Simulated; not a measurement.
**The substitutional impurity Na_Li in LiF (Fm-3m) at charge +1**

One charge state (+1) of a substitutional impurity in LiF (Fm-3m), run in a cell of 54 host atoms with 1 Li taken out and 1 Na put in.

Calculated with an electronic-structure code; plane-wave PAW DFT, PBEsol; relaxation and single points of a defect supercell at fixed charge in a uniform background.

## (1) Set-up

The cell holds 54 atoms: 26 Li, 27 F and 1 Na. Its edges and angles: a = 8.499 Å, b = 8.499 Å, c = 8.499 Å, α = 60.0°, β = 60.0°, γ = 60.0°. It derives from LiF (space group Fm-3m). Nearest the centre at fractional (0.667, 0.667, 0.333): Na51 at 0.00 Å, F28 at 2.00 Å, F34 at 2.00 Å, F32 at 2.00 Å, F44 at 2.00 Å, F46 at 2.00 Å, F50 at 2.00 Å, Li13 at 2.83 Å. The cell carries charge +1.

Structure file:

```xyz
54
Lattice="0.0000 6.0099 6.0099 6.0099 0.0000 6.0099 6.0099 6.0099 0.0000" Properties=species:S:1:pos:R:3 pbc="T T T"
Li    0.0000    0.0000    0.0000
F     2.0033    2.0033    2.0033
Li    2.0033    2.0033    0.0000
F     4.0066    4.0066    2.0033
Li    4.0066    4.0066    0.0000
F     6.0099    6.0099    2.0033
Li    2.0033    0.0000    2.0033
F     4.0066    2.0033    4.0066
Li    4.0066    2.0033    2.0033
F     6.0099    4.0066    4.0066
Li    6.0099    4.0066    2.0033
F     8.0132    6.0099    4.0066
Li    4.0066    0.0000    4.0066
F     6.0099    2.0033    6.0099
Li    6.0099    2.0033    4.0066
F     8.0132    4.0066    6.0099
Li    8.0132    4.0066    4.0066
F    10.0165    6.0099    6.0099
Li    0.0000    2.0033    2.0033
F     2.0033    4.0066    4.0066
Li    2.0033    4.0066    2.0033
F     4.0066    6.0099    4.0066
Li    4.0066    6.0099    2.0033
F     6.0099    8.0132    4.0066
Li    2.0033    2.0033    4.0066
F     4.0066    4.0066    6.0099
Li    4.0066    4.0066    4.0066
F     6.0099    6.0099    6.0099
Li    6.0099    6.0099    4.0066
F     8.0132    8.0132    6.0099
Li    4.0066    2.0033    6.0099
F     6.0099    4.0066    8.0132
Li    6.0099    4.0066    6.0099
F     8.0132    6.0099    8.0132
Li    8.0132    6.0099    6.0099
F    10.0165    8.0132    8.0132
Li    0.0000    4.0066    4.0066
F     2.0033    6.0099    6.0099
Li    2.0033    6.0099    4.0066
F     4.0066    8.0132    6.0099
Li    4.0066    8.0132    4.0066
F     6.0099   10.0165    6.0099
Li    2.0033    4.0066    6.0099
F     4.0066    6.0099    8.0132
Li    4.0066    6.0099    6.0099
F     6.0099    8.0132    8.0132
Li    6.0099    8.0132    6.0099
F     8.0132   10.0165    8.0132
Li    4.0066    4.0066    8.0132
F     6.0099    6.0099   10.0165
Na    6.0099    6.0099    8.0132
F     8.0132    8.0132   10.0165
Li    8.0132    8.0132    8.0132
F    10.0165   10.0165   10.0165
```

Known beforehand: the electronic dielectric constant, 2.09, and the static one, 9.46, from a response run on this crystal (DFPT, PBEsol) at that run's own cell.

The cell's shortest repeat is 8.5 Å.

The total moment is held at 1 μB.

## (2) Relaxation, PBEsol

Random displacements of about 0.05 Å break the site symmetry at the start, so that the relaxation can reach a distorted minimum if there is one. Forces are taken at one point at (¼, ¼, ¼). The cell holds 1 electron fewer than the neutral one, with a uniform background that keeps it neutral on the whole. The electron count is odd, so at least one spin is unpaired; this run locks the moment at 1 μB.

File qp1_M1.relax/input.yaml:

```yaml
crystal:
  lattice:
    - [0.0, 2.00329385, 2.00329385]
    - [2.00329385, 0.0, 2.00329385]
    - [2.00329385, 2.00329385, 0.0]
  atoms:
    - { symbol: Li, position: [0.0, 0.0, 0.0] }
    - { symbol: F, position: [0.5, 0.5, 0.5] }
  supercell: [3, 3, 3]
  defects: [{ substitution: { at: 50, symbol: Na } }]
total_charge: 1
basis:
  ecutwfc: 420
  xc_grid: 2
hamiltonian:
  xc: pbesol
  pseudopotentials: { kind: paw, paw: { folder: soft_1 }, xc_functional: pbe }
kpoints:
  mp_grid: { grid: [1, 1, 1], shift: [0.25, 0.25, 0.25] }
magnetization:
  spin_polarized: true
  initial_magnetization: 1
  spin_locking: { lock_magnetization: hard }
scf:
  occupations: { method: fixed }
  max_iter: 60
output:
  forces: true
  charged_corrections: { epsilon: 2.09, static_epsilon: 9.46 }
relax:
  f_tol: 0.02
  max_steps: 80
  random_displacement: { amplitude: 0.05, seed: 3129 }
checkpoint:
  write: "../qp1_M1.relax.run"
  compress: false
  write_wavefunctions: true
  write_every: 100000
```

Run with:

```sh
$ dft run input.yaml --threads 4 --pin off --max-ram 7536MiB --backend cpu --events-out ev --progress --plain --runs-dir out
```

Numbers of over 12 decimals in the logs are rounded to 6 here.

Log:

```text
[... repeated set-up lines and file paths are left out, and long positions are rounded to six places ...]
Engine: dft, aarch64-unknown-linux-gnu
Pseudopotentials: kind: paw
Pseudopotential: Li, paw, valence charge 3, recommended cutoff 420 eV (normal), soft_1/Li.paw
Pseudopotential: F, paw, valence charge 7, recommended cutoff 420 eV (normal), soft_1/F.paw
Pseudopotential: Na, paw, valence charge 9, recommended cutoff 420 eV (normal), soft_1/Na.paw
Functional definition: PBEsol
  exchange = pbesol_x
  correlation = pbesol_c
Crystal: 54 atoms, lattice volume = 434.138 Å³
Basis set: ecut = 420 eV, 8441 PW (Γ), exchange–correlation on 120×120×120 points (8 copies of the dense FFT grid, shifted against one another)
Bands: 192, of which v1, the nominal top of the filled ones, is band 138 counted from 1 (137 counted from 0)
Symmetry: 1 space group operations
k-points: 1
Non-local potential: Li, projectors of the file, l = 0: 3, l = 1: 2, l = 2: 1
Non-local potential: F, projectors of the file, l = 0: 2, l = 1: 2, l = 2: 1
Non-local potential: Na, projectors of the file, l = 0: 3, l = 1: 2, l = 2: 1
PAW form: soft (Blöchl's): semilocal exchange-correlation on the pseudo side does not see the compensation charge
PAW frozen core: F, regenerated for the run's functional, and the local potential with it (the file was generated under x = pbe(κ = 0.804, μ = 0.219515), c = pbe(β = 0.066725))
PAW frozen core: Na, regenerated for the run's functional, and the local potential with it (the file was generated under x = pbe(κ = 0.804, μ = 0.219515), c = pbe(β = 0.066725))
PAW one-centre angular grid: Li, 110 points (default); XC on 64 Gauss nodes
PAW one-centre angular grid: F, 110 points (default); XC on 64 Gauss nodes
PAW one-centre angular grid: Na, 110 points (default); XC on 64 Gauss nodes
Initial density: superposition of atomic densities (chi_scale 0.1, normalization cell, long waves kept (reshape's long-wave potential 0.30 eV rms))
Starting moments: Σ|m| = 1 μB on 54 of 54 sites
Initial wavefunctions: pseudopotential atomic-orbital guess
Functional: x = pbesol(κ = 0.804, μ = 0.123457), c = pbesol(β = 0.046)
SCF iter   1: F=—  HF=-28452.406511 eV  |F-HF|=—  |Δ(HF+E_count)|=         —  Δρ=4.47e-2 (↑3.80e-2 ↓4.47e-2)  dr2=2.07e1  dr2_m=2.24e-1  M=1.000 μB ∫|m|=1.029 μB  β_m=0.30  ethr=3.10e-3  ⟨swp⟩=5.0  Hψ=1162  notcnv=0  defer=90
preconditioner: auto → Resta (q_TF=auto, 2.528 Å⁻¹)  ε∞=2.8  [insulator: Δε(μ)=0.071 eV  Ē_g=19.608 eV  n_scr=112 (ndim 8)  ℏωp=26.1 eV  f_vac=0.000  ε∞_Penn≈2.8]
spin=Collinear: Resta preconditioning applied to the charge; magnetization (m = ρ↑ − ρ↓) channel mixes plain (no charge-response kernel on spin).
SCF iter   2: F=—  HF=-28449.875096 eV  |F-HF|=—  |Δ(HF+E_count)|=    2.53e0  Δρ=3.05e-2 (↑2.51e-2 ↓3.05e-2)  dr2=9.71e0  dr2_m=1.70e-1  M=1.000 μB ∫|m|=1.036 μB  β_m=0.52  ethr=3.10e-3  ⟨swp⟩=2.0  Hψ=683  notcnv=0  defer=102
SCF iter   3: F=—  HF=-28450.459394 eV  |F-HF|=—  |Δ(HF+E_count)|=   5.84e-1  Δρ=3.68e-2 (↑1.32e-2 ↓3.68e-2)  dr2=8.22e0  dr2_m=7.96e-1  M=1.000 μB ∫|m|=1.137 μB  β_m=0.44  ethr=3.10e-3  ⟨swp⟩=2.0  Hψ=691  notcnv=0  defer=102
SCF iter   4: F=—  HF=-28449.402697 eV  |F-HF|=—  |Δ(HF+E_count)|=    1.06e0  Δρ=2.51e-2 (↑5.19e-3 ↓2.51e-2)  dr2=3.14e0  dr2_m=5.60e-1  M=1.000 μB ∫|m|=1.143 μB  β_m=0.48  ethr=2.99e-3  ⟨swp⟩=2.0  Hψ=409  notcnv=0  defer=105
SCF iter   5: F=—  HF=-28449.277844 eV  |F-HF|=—  |Δ(HF+E_count)|=   1.25e-1  Δρ=1.62e-2 (↑4.93e-3 ↓1.62e-2)  dr2=1.34e0  dr2_m=2.16e-1  M=1.000 μB ∫|m|=1.114 μB  β_m=0.46  ethr=1.14e-3  ⟨swp⟩=2.0  Hψ=404  notcnv=0  defer=105
SCF iter   6: F=—  HF=-28449.187255 eV  |F-HF|=—  |Δ(HF+E_count)|=   9.06e-2  Δρ=1.33e-2 (↑4.01e-3 ↓1.33e-2)  dr2=7.00e-1  dr2_m=1.46e-1  M=1.000 μB ∫|m|=1.095 μB  β_m=0.43  ethr=4.88e-4  ⟨swp⟩=2.5  Hψ=475  notcnv=0  defer=105
SCF iter   7: F=—  HF=-28449.143368 eV  |F-HF|=—  |Δ(HF+E_count)|=   4.39e-2  Δρ=9.34e-3 (↑2.31e-3 ↓9.34e-3)  dr2=3.11e-1  dr2_m=8.43e-2  M=1.000 μB ∫|m|=1.092 μB  β_m=0.40  ethr=2.55e-4  ⟨swp⟩=2.5  Hψ=433  notcnv=0  defer=105
SCF iter   8: F=—  HF=-28449.136422 eV  |F-HF|=—  |Δ(HF+E_count)|=   6.95e-3  Δρ=7.36e-3 (↑1.64e-3 ↓7.36e-3)  dr2=2.10e-1  dr2_m=4.78e-2  M=1.000 μB ∫|m|=1.090 μB  β_m=0.34  ethr=1.13e-4  ⟨swp⟩=2.0  Hψ=295  notcnv=0  defer=105
SCF iter   9: F=—  HF=-28449.126285 eV  |F-HF|=—  |Δ(HF+E_count)|=   1.01e-2  Δρ=5.33e-3 (↑9.65e-4 ↓5.33e-3)  dr2=5.51e-2  dr2_m=2.80e-2  M=1.000 μB ∫|m|=1.088 μB  β_m=0.34  ethr=7.63e-5  ⟨swp⟩=2.0  Hψ=346  notcnv=0  defer=105
SCF iter  10: F=—  HF=-28449.126332 eV  |F-HF|=—  |Δ(HF+E_count)|=   4.62e-5  Δρ=5.09e-3 (↑6.62e-4 ↓5.09e-3)  dr2=5.43e-2  dr2_m=2.59e-2  M=1.000 μB ∫|m|=1.089 μB  β_m=0.45  ethr=2.00e-5  ⟨swp⟩=2.0  Hψ=294  notcnv=0  defer=105
SCF iter  11: F=—  HF=-28449.128794 eV  |F-HF|=—  |Δ(HF+E_count)|=   2.46e-3  Δρ=3.67e-3 (↑4.24e-4 ↓3.67e-3)  dr2=4.49e-2  dr2_m=1.25e-2  M=1.000 μB ∫|m|=1.089 μB  β_m=0.36  ethr=1.98e-5  ⟨swp⟩=2.0  Hψ=295  notcnv=0  defer=105
SCF iter  12: F=—  HF=-28449.127219 eV  |F-HF|=—  |Δ(HF+E_count)|=   1.57e-3  Δρ=5.48e-3 (↑1.87e-4 ↓5.48e-3)  dr2=4.44e-2  dr2_m=2.94e-2  M=1.000 μB ∫|m|=1.088 μB  β_m=0.40  ethr=1.63e-5  ⟨swp⟩=2.0  Hψ=293  notcnv=0  defer=105
SCF iter  13: F=—  HF=-28449.127094 eV  |F-HF|=—  |Δ(HF+E_count)|=   1.25e-4  Δρ=4.75e-3 (↑1.92e-4 ↓4.75e-3)  dr2=3.55e-2  dr2_m=2.23e-2  M=1.000 μB ∫|m|=1.088 μB  β_m=0.36  ethr=1.61e-5  ⟨swp⟩=1.0  Hψ=291  notcnv=0  defer=96
SCF iter  14: F=—  HF=-28449.127376 eV  |F-HF|=—  |Δ(HF+E_count)|=   2.82e-4  Δρ=3.84e-3 (↑2.68e-4 ↓3.84e-3)  dr2=2.93e-2  dr2_m=1.42e-2  M=1.000 μB ∫|m|=1.088 μB  β_m=0.25  ethr=1.29e-5  ⟨swp⟩=1.5  Hψ=292  notcnv=0  defer=97
SCF iter  15: F=—  HF=-28449.127430 eV  |F-HF|=—  |Δ(HF+E_count)|=   5.34e-5  Δρ=6.67e-3 (↑1.23e-4 ↓6.67e-3)  dr2=6.72e-2  dr2_m=4.36e-2  M=1.000 μB ∫|m|=1.092 μB  β_m=0.28  ethr=1.07e-5  ⟨swp⟩=2.0  Hψ=349  notcnv=0  defer=103  recentre
SCF iter  16: F=—  HF=-28449.126573 eV  |F-HF|=—  |Δ(HF+E_count)|=   8.56e-4  Δρ=1.87e-3 (↑1.17e-4 ↓1.87e-3)  dr2=6.11e-3  dr2_m=3.44e-3  M=1.000 μB ∫|m|=1.086 μB  β_m=0.19  ethr=1.07e-5  ⟨swp⟩=1.0  Hψ=291  notcnv=0  defer=94
SCF iter  17: F=—  HF=-28449.127032 eV  |F-HF|=—  |Δ(HF+E_count)|=   4.59e-4  Δρ=1.63e-3 (↑8.36e-5 ↓1.63e-3)  dr2=3.65e-3  dr2_m=2.68e-3  M=1.000 μB ∫|m|=1.084 μB  β_m=0.59  ethr=2.22e-6  ⟨swp⟩=1.0  Hψ=336  notcnv=0  defer=93
SCF iter  18: F=—  HF=-28449.127142 eV  |F-HF|=—  |Δ(HF+E_count)|=   1.10e-4  Δρ=1.55e-3 (↑8.08e-5 ↓1.55e-3)  dr2=4.55e-3  dr2_m=2.35e-3  M=1.000 μB ∫|m|=1.085 μB  β_m=0.51  ethr=1.33e-6  ⟨swp⟩=1.0  Hψ=291  notcnv=0  defer=93
[...]
SCF iter  13: F=—  HF=-28449.809443 eV  |F-HF|=—  |Δ(HF+E_count)|=   6.49e-8  Δρ=1.29e-5 (↑2.22e-6 ↓1.29e-5)  dr2=7.70e-7  dr2_m=1.35e-7  M=1.000 μB ∫|m|=1.092 μB  β_m=0.50  ethr=1.06e-10  ⟨swp⟩=2.0  Hψ=477  notcnv=0  defer=96
iter 14 did not close the SCF: its close was put off for a magnetic moment that had not settled (scf_convergence_deferred on its scf_iter line)
SCF iter  14: F=-28449.809443 eV  HF=-28449.809443 eV  |F-HF|=2.19e-8  |Δ(HF+E_count)|=   6.40e-8  Δρ=9.03e-6 (↑5.52e-7 ↓9.03e-6)  dr2=8.63e-8  dr2_m=8.35e-8  M=1.000 μB ∫|m|=1.092 μB  β_m=0.52  ethr=3.64e-11  ⟨swp⟩=2.0  Hψ=868  notcnv=0
iter 15 did not close the SCF: its close was put off for a magnetic moment that had not settled (scf_convergence_deferred on its scf_iter line)
SCF iter  15: F=-28449.809443 eV  HF=-28449.809443 eV  |F-HF|=5.98e-9  |Δ(HF+E_count)|=  2.69e-10  Δρ=1.42e-6 (↑3.96e-7 ↓1.42e-6)  dr2=9.07e-9  dr2_m=1.78e-9  M=1.000 μB ∫|m|=1.092 μB  β_m=0.55  ethr=3.14e-11  ⟨swp⟩=1.0  Hψ=791  notcnv=0
iter 16 did not close the SCF: its close was put off for a magnetic moment that had not settled (scf_convergence_deferred on its scf_iter line)
SCF iter  16: F=-28449.809443 eV  HF=-28449.809443 eV  |F-HF|=1.09e-8  |Δ(HF+E_count)|=  5.71e-10  Δρ=2.62e-6 (↑2.97e-7 ↓2.62e-6)  dr2=1.65e-8  dr2_m=6.68e-9  M=1.000 μB ∫|m|=1.092 μB  β_m=0.45  ethr=3.30e-12  ⟨swp⟩=1.0  Hψ=844  notcnv=0
iter 17 did not close the SCF: its close was put off for a magnetic moment that had not settled (scf_convergence_deferred on its scf_iter line)
SCF iter  17: F=-28449.809443 eV  HF=-28449.809443 eV  |F-HF|=4.91e-9  |Δ(HF+E_count)|=  3.67e-10  Δρ=1.75e-6 (↑2.15e-7 ↓1.75e-6)  dr2=7.55e-9  dr2_m=3.00e-9  M=1.000 μB ∫|m|=1.092 μB  β_m=0.36  ethr=3.30e-12  ⟨swp⟩=1.0  Hψ=680  notcnv=0
iter 18 did not close the SCF: its close was put off for a magnetic moment that had not settled (scf_convergence_deferred on its scf_iter line)
SCF iter  18: F=-28449.809443 eV  HF=-28449.809443 eV  |F-HF|=9.24e-10  |Δ(HF+E_count)|=  1.46e-10  Δρ=6.90e-7 (↑1.56e-7 ↓6.90e-7)  dr2=1.47e-9  dr2_m=4.53e-10  M=1.000 μB ∫|m|=1.092 μB  β_m=0.31  ethr=2.74e-12  ⟨swp⟩=1.0  Hψ=680  notcnv=0
SCF iter  19: F=-28449.809443 eV  HF=-28449.809443 eV  |F-HF|=6.55e-11  |Δ(HF+E_count)|=  4.00e-11  Δρ=2.67e-7 (↑1.27e-7 ↓2.67e-7)  dr2=1.92e-10  dr2_m=6.07e-11  M=1.000 μB ∫|m|=1.092 μB  ethr=1.00e-12  ⟨swp⟩=1.0  Hψ=680  notcnv=0
SCF 6 converged in 19 iterations: F = -28449.809443 eV  dr2 = 1.92e-10
relax step   6: F+E_penalty+E_count = -28449.80944328 eV  Δ(F+E_penalty+E_count) = -9.275e-4 eV  max|allowed force component| = 1.174e-2 eV/Å  Δτ_max = 0.0059 Å  (19 SCF iters, accepted)
NSCF: frozen V_eff on 1 k-points
the search or the solves at the SCF's close may have found levels that the self-consistency loop had missed (the run counts none). By its estimate they hold under 1e-12 electrons; where the run keeps them, the occupations were computed again with them
the band table was solved once a step of the walk had ended and its energy, with any forces and stress, was formed, with the checks that follow a solve (1858 applications of the Hamiltonian). They found nothing against the state; [...]
SCF converged after 19 iterations
Stability checked in part: among states of this total moment the steps that led to this state did not find it unstable. No probe was made; neither looks for a lower state of another moment (fixed_total_moment; see scf.lower_state_search)
Magnetization: 1.0000 μB (138.0000 up, 137.0000 down)
Absolute magnetization: 1.0930 μB (∫|ρ↑−ρ↓|, with the PAW one-centre terms)
Spin contamination: 0.0003 ħ² per cell (⟨S²⟩ above its minimum at these occupations)
Per-site moments (μB) at R_I (Å): [(-0.00011352, 0.784265), (0.046505, 0.816962), (-0.000154017, 0.824119), [... 51 left out ...]
Free energy (F): -28449.809443 eV
Harris-Foulkes:  -28449.809443 eV  (|F-HF|=6.55e-11)
Internal energy: -28449.809443 eV  (E = F + TS)
E sigma→0 (E₀):  -28449.809443 eV
Fermi energy:    1.097811 (↑ 1.062464, ↓ 1.097811) eV
--- Per-component energies (eV) ---
  E_band       = -3226.262255
  E_kinetic    = 5909.574853
  E_local      = -18589.703178  (includes V_loc(G=0)·N_el)
  E_nonlocal   = 2138.937966
  E_hartree    = 6412.282426
  E_xc         = -2336.713677
  E_vxc        = -3018.570295  (∫ρ·V_xc dr)
  E_paw        = -6223.106635  (= ΣΔE_a)
  E_vpaw       = -2491.092921  (= ΣTr[D̂ρ^β])
  E_aug_tail   = 0.026474  (compensation charges beyond the density's cutoff)
  E_ewald      = -15762.308317
  E_core_change = 1.200646  (= ΣΔE_core)
  E_smearing   = -0.000000  (= −TS)
  E_closure    = -0.000000  (closes the sum)
  E_deformation_potential = 15.933125  (in the stress; not in F)
  Σ components = -28449.809443   (vs F -28449.809443, Δ=0.00e0)
--- Forces (eV/Å), atoms counted from 1 ---
  atom   1  Li     0.00198717     0.00513173    -0.00231787
  atom   2  F     -0.00069909    -0.00520405     0.00451866
  [... 25 atoms left out ...]
  atom  28  F     -0.00170268    -0.00206020    -0.00410789
  [... 3 atoms left out ...]
  atom  32  F     -0.00654138    -0.00281508    -0.00486924
  [... 1 atom left out ...]
  atom  34  F     -0.00005194     0.00190595    -0.00422214
  atom  35  Li    -0.00176587    -0.00045388     0.00189907
  [... 8 atoms left out ...]
  atom  44  F     -0.00214471    -0.00181016    -0.00098419
  [... 1 atom left out ...]
  atom  46  F     -0.00070465     0.00197716    -0.00135623
  atom  47  Li     0.00182131    -0.00216450     0.00080955
  [... 2 atoms left out ...]
  atom  50  F     -0.00492450    -0.00017345    -0.00134881
  atom  51  Na     0.00006624     0.00549147     0.00811093
  [... 1 atom left out ...]
  atom  53  Li    -0.00069165    -0.00087559    -0.00124387
  [... 1 atom left out ...]
  max |Σ_I F_I| component: 4.75e-6 eV/Å
--- Charged-cell corrections in eV (Makov–Payne, q = +1.000 e, ε = 9.460) ---
  F (periodic)     = -28449.809443  (uncorrected; the corrections below are reported, never added to it)
  E_corr1          = +0.290309  (monopole, q²α_M/2εL)
  F Makov-Payne    = -28449.519134  (F + E_corr1; no measured alignment; for a localised charge, not one spread in a band: unchecked)
  no potential alignment in this run, which stands beside a crystal: run the host's input off dft write-host-input, and read the two finished runs by dft place-levels (neither reads a slab, a wire or a sheet, whose cell leaves a vacuum)
--- Band table (eV) ---
  k-point 0 ↑: bands = ["-44.9401", "-38.9828", "-38.9604", "-38.9498", [... 184 left out ...] "18.6045", "18.7003", "19.1478", "19.3829"]
  k-point 0 ↓: bands = ["-44.9399", "-38.9833", "-38.9611", "-38.9504", [... 184 left out ...] "18.6092", "18.7007", "19.1495", "19.3898"]
--- Relaxed structure (6 steps of the walk, 6 accepted, 0 SCFs on fresh bases) ---
  F+E_penalty+E_count = -28449.80944328 eV   max|allowed force component| = 1.174e-2 eV/Å
  atoms:
    - { symbol: Li, position: [0.001598, 0.001548, -0.001698] }
    - { symbol: F, position: [0.166895, 0.166517, 0.166851] }
    [... 25 atoms left out ...]
    - { symbol: F, position: [0.490223, 0.489881, 0.509961] }
    [... 3 atoms left out ...]
    - { symbol: F, position: [0.489668, 0.844055, 0.157305] }
    [... 1 atom left out ...]
    - { symbol: F, position: [0.489846, 0.843885, 0.509048] }
    - { symbol: Li, position: [0.329268, 0.666843, 0.670437] }
    [... 8 atoms left out ...]
    - { symbol: F, position: [0.844165, 0.489416, 0.157294] }
    [... 1 atom left out ...]
    - { symbol: F, position: [0.844065, 0.489545, 0.509070] }
    - { symbol: Li, position: [0.667253, 0.328898, 0.670318] }
    [... 2 atoms left out ...]
    - { symbol: F, position: [0.843430, 0.843362, 0.156729] }
    - { symbol: Na, position: [0.666690, 0.666566, 0.333253] }
    [... 1 atom left out ...]
    - { symbol: Li, position: [0.667050, 0.666671, 0.670849] }
    [... 1 atom left out ...]
```

Wall time 2.1 min (4 threads of Arm Neoverse V1, shared host); peak memory 1.2 GiB; 8 min of CPU time.

The steps of the relaxation:

| step | energy less that of the first step (eV) | largest force component (eV/Å) |
| --- | --- | --- |
| 1 | 0.0000 | 1.5444 |
| 2 | -0.3623 | 0.9780 |
| 3 | -0.6812 | 0.0243 |
| 4 | -0.6812 | 0.0242 |
| 5 | -0.6816 | 0.0212 |
| 6 | -0.6825 | 0.0117 |

The atoms that moved most (Å, from the sites as typed, ahead of the random displacement):

| atom | dx | dy | dz | length |
| --- | --- | --- | --- | --- |
| F28 | 0.000 | 0.000 | -0.121 | 0.121 |
| F50 | 0.002 | 0.000 | 0.120 | 0.120 |
| F32 | 0.009 | -0.119 | 0.001 | 0.120 |
| F44 | -0.119 | 0.008 | 0.000 | 0.119 |
| F34 | 0.119 | -0.008 | 0.001 | 0.119 |
| F46 | -0.007 | 0.118 | 0.001 | 0.118 |
| Li49 | -0.027 | -0.028 | -0.001 | 0.039 |
| Li53 | 0.026 | 0.027 | 0.001 | 0.037 |

The largest force component ends at 0.0117 eV/Å, within the tolerance of 0.02 eV/Å. The energy fell by 0.68 eV, counted from the randomly displaced start.

Neighbours of Na51 at the end:

| atom | distance (Å) |
| --- | --- |
| F32 | 2.121 |
| F44 | 2.122 |
| F34 | 2.122 |
| F28 | 2.122 |
| F46 | 2.123 |
| F50 | 2.125 |
| Li21 | 2.864 |
| Li9 | 2.865 |
| Li33 | 2.866 |
| Li35 | 2.867 |
| Li13 | 2.867 |
| Li47 | 2.867 |
| Li45 | 2.868 |
| Li37 | 2.868 |
| Li39 | 2.868 |
| Li15 | 2.869 |

[end of part 1 of 2]

[Logs are printed without paths, hosts, clocks, repeated set-up lines and the standing remarks that a program may print on its own settings, such as how far it seeks lower states.]

[Hosts, paths, dates, database ids (printed as entryN), source tags and the programs' standing remarks are cut or masked in the printed files.]

[A defect's name tells the site on which it was built; relaxed atoms can leave that site.]

[For some hosts the program warned that the k-mesh of the response run may be too coarse for force constants and the static dielectric constant; such warnings are not shown here.]
